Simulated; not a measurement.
Wanted: an absorber whose onset lies between 1.0 and 1.6 eV, as computed with an electronic-structure code, PBE, independent particles, without spin-orbit coupling.

Problem. Which candidate fits best?
A. BaTe (Fm-3m)
B. Ba2HN (R-3m)
C. MgO (Fm-3m)
D. NaH (Fm-3m)
E. C (Fd-3m)

Solution. B. Ba2HN: onset 1.39 eV, n(1550 nm) = 2.77, ε∞ 7.24/7.25; MgO: onset 4.71 eV, n(1550 nm) = 1.81, ε∞ 3.26; NaH: onset 4.56 eV, n(1550 nm) = 1.79, ε∞ 3.17; C: onset 5.59 eV, n(1550 nm) = 2.45, ε∞ 5.96; BaTe: onset 1.77 eV, n(1550 nm) = 2.70, ε∞ 6.99. Onset means α over 10⁴ cm⁻¹ along the first axis, or the direct gap if that lies higher, at a semilocal gap, which is as a rule too small; an indirect gap lets a real crystal absorb weakly lower down.

Measured cost of this study's runs, whether or not they are used above (PBE, cutoff 420 eV), on shared hosts:

| run | formula | atoms | k-mesh | dense mesh | hardware | wall time |
| --- | --- | --- | --- | --- | --- | --- |
| SCF and bands | MgO | 2 | 10×10×10 | – | 4 threads of Intel Xeon Platinum 8488C (Sapphire Rapids) | 1.5 s |
| SCF and optical response | MgO | 2 | 10×10×10 | 10×10×10 | 4 threads of Intel Xeon Platinum 8488C (Sapphire Rapids) | 2.2 s |
| SCF and bands | Ba2HN | 4 | 7×7×7 | – | 4 threads of Arm Neoverse V2 | 2.7 s |
| SCF and optical response | Ba2HN | 4 | 7×7×7 | 10×10×10 | 4 threads of Arm Neoverse V2 | 50 s |
| SCF and bands | NaH | 2 | 8×8×8 | – | 4 threads of AMD EPYC 9R45 (Zen 5) | 0.21 s |
| SCF and optical response | NaH | 2 | 8×8×8 | 12×12×12 | 4 threads of AMD EPYC 9R45 (Zen 5) | 1.2 s |
| SCF and bands | C | 2 | 11×11×11 | – | 4 threads of Arm Neoverse V1 | 0.38 s |
| SCF and optical response | C | 2 | 11×11×11 | 18×18×18 | 4 threads of Arm Neoverse V1 | 2.7 s |
| SCF and bands | BaTe | 2 | 6×6×6 | – | 4 threads of Intel Xeon 6975P-C (Granite Rapids) | 2 s |
| SCF and optical response | BaTe | 2 | 6×6×6 | 8×8×8 | 4 threads of Intel Xeon 6975P-C (Granite Rapids) | 5.9 s |
